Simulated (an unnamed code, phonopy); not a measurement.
```json
{"subject": "How KBr (Fm-3m) expands on warming", "lattice_ang": [[0.0, 3.1858, 3.1858], [3.1858, 0.0, 3.1858], [3.1858, 3.1858, 0.0]], "atoms": [["K", 0.0, 0.0, 0.0], ["Br", 0.5, 0.5, 0.5]], "method": "DFT LDA, scalar-relativistic, plane waves, PAW", "program": "unnamed code and phonopy 4.10.0", "settings_of_one_run": "cutoff 487.2 eV, 12×12×12 k-mesh, fixed occupations, highest temperature 500 K, menu sort converge, 4×4×4 q-mesh", "cost": "8 runs, 60 min in all on 4 threads of Intel Xeon Platinum 8259CL at 2.50GHz (Skylake/Cascade Lake), shared host (the runs of this entry)", "notes": "The program’s warnings: thermal expansion settings.", "results": {"settings_of_these_figures": "LDA, 487.2 eV, k 12×12×12, q 4×4×4", "volume_expansion_coefficient_at_298_k": "115.0 1e-6/K", "c_p_at_298_k": "25.8 J/mol-atom/K", "entropy_at_298_k": "47.09 J/mol-atom/K", "isothermal_bulk_modulus_at_298_k": "16.76 GPa", "grueneisen_parameter_at_298_k": "1.583", "volume_at_298_k": "33.39 Å³/atom", "principal_linear_expansion_coefficients_at_298_k": "38.33, 38.33, 38.33 1e-6/K"}}
```

[Logs are printed without paths, hosts, clocks, repeated set-up lines and the standing remarks that a program may print on its own settings, such as how far it seeks lower states.]

[Hosts, paths, dates, database ids (printed as entryN), source tags and the programs' standing remarks are cut or masked in the printed files.]

[A step with changed settings may run another functional than the one named; its input shows which.]
